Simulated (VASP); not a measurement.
# Diamond from four EXX+RPA energies: equilibrium volume, bulk modulus and the energy of a compressed cell

Exact exchange with RPA correlation is expensive enough that I want few volumes on an energy curve. For diamond I have five. I fit four and keep back the smallest, to see whether a two-parameter curve can be trusted under compression, where a material used for anvils has to work.

## The curve and its one assumption

I start from the Birch-Murnaghan energy, cut off after the second order in the strain f:

E = E₀ + (9/2) B₀V₀f², f = [(V₀/V)^(2/3) − 1]/2

Dropping the cubic term fixes the pressure derivative B' of the bulk modulus. From B = V d²E/dV² and P = −dE/dV,

B' = −1 − V (d³E/dV³)/(d²E/dV²)

At the minimum of a parabola in V^(−2/3) the ratio of third to second derivative is −5/V₀, so B' = 4. A parabola in V has no third derivative, so B' = −1: it softens when squeezed. I keep the cut because four rows can't support another free parameter well.

Scaling the cell at fixed shape and fractional positions costs nothing here, since cubic symmetry fixes both. Zero-point and thermal motion are left out, so everything computed belongs to a static lattice.

| quantity | symbol | value | unit | origin |
| --- | --- | --- | --- | --- |
| volume an atom of the pivot row | V_p | 5.6151 | Å³ | computed [1] |
| energy an atom there, from the lowest row | E_p | 3.41 | meV | computed [1] |
| withheld volume an atom | V^* | 5.2181 | Å³ | from the cell |

[1] Computed: VASP 6.6.1, plane waves and PAW, exact exchange plus RPA correlation on LDA orbitals.

Constants: 160.22 GPa per eV/Å³.

The starting structure came from the Crystallography Open Database.

## Turning the parabola into a line

I take one row as pivot and measure strain from it:

x = 100[(V_p/V)^(2/3) − 1]

E = E_p + x(a + bx)

Then Y = (E − E_p)/x is a straight line in x. This treats the pivot energy as exact, so any noise in it enters all three values of Y. I accept that for a fit short enough to do by hand.

Fitted rows beside the pivot; u = x less its mean, w = Y less its mean; the sums of the last two columns are S_xx and S_xy (computed: VASP 6.6.1, plane waves and PAW, exact exchange plus RPA correlation on LDA orbitals):

| V (Å³ an atom) | E (meV) | x | Y (meV) | u | w | u² | u·w |
| --- | --- | --- | --- | --- | --- | --- | --- |
| 5.4450 | 21.00 | 2.072 | 8.489 | 3.5227 | 6.0820 | 12.409 | 21.425 |
| 5.7853 | 0.00 | −1.971 | 1.730 | −0.5203 | −0.6770 | 0.271 | 0.352 |
| 6.0122 | 16.76 | −4.453 | −2.998 | −3.0023 | −5.4050 | 9.014 | 16.227 |
| sum |  | −4.352 | 7.221 |  |  | 21.694 | 38.004 |
| mean |  | −1.4507 | 2.4070 |  |  |  |  |

The slope and intercept, with x̄ and Ȳ the means, are

b = S_xy/S_xx = 38.004/21.694 = 1.752 meV

a = Ȳ − b x̄ = 2.4070 − 1.752 × (−1.4507) = 4.9486 meV

Residuals of the line, Y less (intercept + slope × x) (arithmetic):

| x | Y | line | residual |
| --- | --- | --- | --- |
| 2.072 | 8.489 | 8.5787 | −0.0897 |
| −1.971 | 1.730 | 1.4954 | 0.2346 |
| −4.453 | −2.998 | −2.8531 | −0.1449 |

Three points and two parameters leave one degree of freedom. The residuals must alternate in sign, and their size is a single piece of information:

s = √{[(−0.0897)² + 0.2346² + (−0.1449)²]/(3 − 2)} = 0.29 meV

Multiplied back by x, the residuals are tenths of a meV in energy. LDA energies on the same cells leave nearly the same residuals, so the extrapolated correlation energy isn't the main source. The scatter comes from something the calculations share, perhaps the finite plane-wave basis.

## Volume and stiffness

The minimum lies at

x₀ = −a/(2b) = −4.9486/(2 × 1.752) = −1.41

V₀ = V_p(1 + x₀/100)^(−3/2) = 5.6151 × (1 − 0.0141)^(−3/2) = 5.7360 Å³ an atom

For the bulk modulus I need the curvature in V. At the minimum only the square of dx/dV = −(200/3V₀)(1 + x₀/100) survives:

B₀ = 2b[(200/3)(1 + x₀/100)]²/V₀

B₀ = 2 × 1.752×10⁻³ eV × [(200/3)(1 − 0.0141)]²/(5.7360 Å³) × 160.22 GPa/(eV/Å³) = 423 GPa

B₀ is nearly proportional to b. The standard error of the slope, s/√S_xx, is roughly 0.06 meV, or 3 to 4 % of b, so B₀ is uncertain by roughly 15 GPa from the fit alone.

The cubic cell holds eight atoms:

a₀ = (8V₀)^(1/3) = (8 × 5.7360)^(1/3) = 3.580 Å

## The withheld volume

x* = 100[(5.6151/5.2181)^(2/3) − 1] = 5.010

E* = E_p + x* (a + b x*) = 3.41 + 5.010 × (4.9486 + 1.752 × 5.010) = 72.2 meV

For the parabola in V I keep the same V₀ and B₀, so that only the shape differs; it is not a separate fit. Its minimum energy is E_p − b x₀²:

E_V* = E_p − b x₀² + B₀(V* − V₀)²/(2V₀)

E_V* = 3.41 − 1.752 × (−1.41)² + (423/160.22) × 10³ × (5.2181 − 5.7360)²/(2 × 5.7360) = 61.7 meV

This volume lies outside the fitted range, so the error of the slope is multiplied by the distance from the centre of the data. The standard error of Y there is

σ_pred = s√[1 + 1/3 + (x* − x̄)²/S_xx]

σ_pred = 0.29 × √[1 + 1/3 + (5.010 + 1.4507)²/21.694] = 0.52 meV

The energy contains x* times Y, so its standard error is about five times larger, a little under 3 meV. With one degree of freedom, and scatter that is misfit and rounding rather than random error, I use this as a guide and attach no confidence level to it.

| quantity | estimate | reference | unit | estimate less reference |
| --- | --- | --- | --- | --- |
| energy at the withheld volume, parabola in V^(−2/3) | 72.2 | 72.2 (a) | meV | 0 (+0.0 %) |
| the same, parabola in V | 61.7 | 72.2 (a) | meV | −10.5 (−14.5 %) |
| bulk modulus, against a third-order fit to all five energies | 423 | 438 (b) | GPa | −15 (−3.4 %) |
| lattice constant, against measurement (cubic lattice constant, experimental literature value) | 3.580 | 3.567 (c) | Å | +0.013 (+0.4 %) |
| bulk modulus, against measurement (bulk modulus of diamond, quoted experimental value) | 423 | 443 (d) | GPa | −20 (−4.5 %) |

(a) Full calculation of the withheld volume, by VASP 6.6.1, plane waves and PAW, exact exchange plus RPA correlation on LDA orbitals.

(b) Full calculation, as in [1].

(c) Measured: "Fermi level pinning by defects can explain the large reported carbon 1s binding energy variations in diamond" (2019, arXiv:1902.02958); literature value used as input for the calculation cells; temperature not stated.

(d) Measured: "Strain broadening of the 1042-nm zero-phonon line of the NV- center in diamond: a promising spectroscopic tool for defect tomography" (2017, arXiv:1701.05631); passing remark in the paper's DFT part; literature experimental value with no source or temperature given.

## What this says about diamond

The parabola in V^(−2/3) agrees with the full calculation at the withheld volume. The agreement to the last printed digit is luck, given the error of the extrapolation. The parabola in V falls 10.5 meV too low, several times that error. So the computed crystal stiffens under compression, as a network does in which every strong covalent bond must shorten and no internal coordinate can relax.

The test doesn't pin B' to 4. Five units of B' separate my two curves, so at fixed V₀ and B₀ one unit is worth roughly 2 meV, which is within the error. What is exceptional about diamond here is the size of the curvature; the shape of the curve is ordinary to the accuracy of this test.

The third-order fit to all five energies gives 438 GPa, about one standard error of the slope above mine. It shares my four rows, so it isn't an independent check. The measured 443 GPa is quoted in passing, without source or temperature, in a paper on the NV⁻ centre (arXiv:1701.05631). Of my 20 GPa shortfall against it, 15 GPa is the difference between the two fits, so most of it comes from the choice of fit. Zero-point motion softens the real crystal a little, so a static measured value would be somewhat higher and the gap wider.

The lattice constant is another matter. The measured 3.567 Å is a literature value used to build calculation cells (arXiv:1902.02958), with no temperature stated. Mine is 0.013 Å larger, whereas a shift of Y by s would move a₀ by only 0.001 to 0.002 Å. Zero-point motion expands the real crystal by roughly a few tenths of a percent, so a static measured value would be smaller still and the true excess larger than the table shows. RPA commonly makes lattices slightly too large, which fits the sign. A convergence error that varies smoothly with volume could add to it without showing in the residuals, but that is conjecture.

For diamond, then, four volumes are enough to extrapolate the energy to this compression within a few meV an atom, and to give the bulk modulus within several percent.

Measured cost of this study's runs, whether or not they are used above (VASP, C, 2 atoms, k-mesh 8×8×8, cutoff 460 eV), all on 4 MPI ranks of AMD EPYC 7R43 (Zen 3), shared host:

| run | level | runs | wall time |
| --- | --- | --- | --- |
| SCF | LDA | 9 | 1.2 to 1.8 s each |
| energy of stored orbitals | Hartree-Fock on LDA | 5 | 24 to 30 s each |
| SCF | r2SCAN | 5 | 4.4 to 5.8 s each |
| SCF | HSE06 | 5 | 90 s to 1.9 min each |

Each time is that of one step. Some steps read the files of earlier runs, which need not all be listed here.
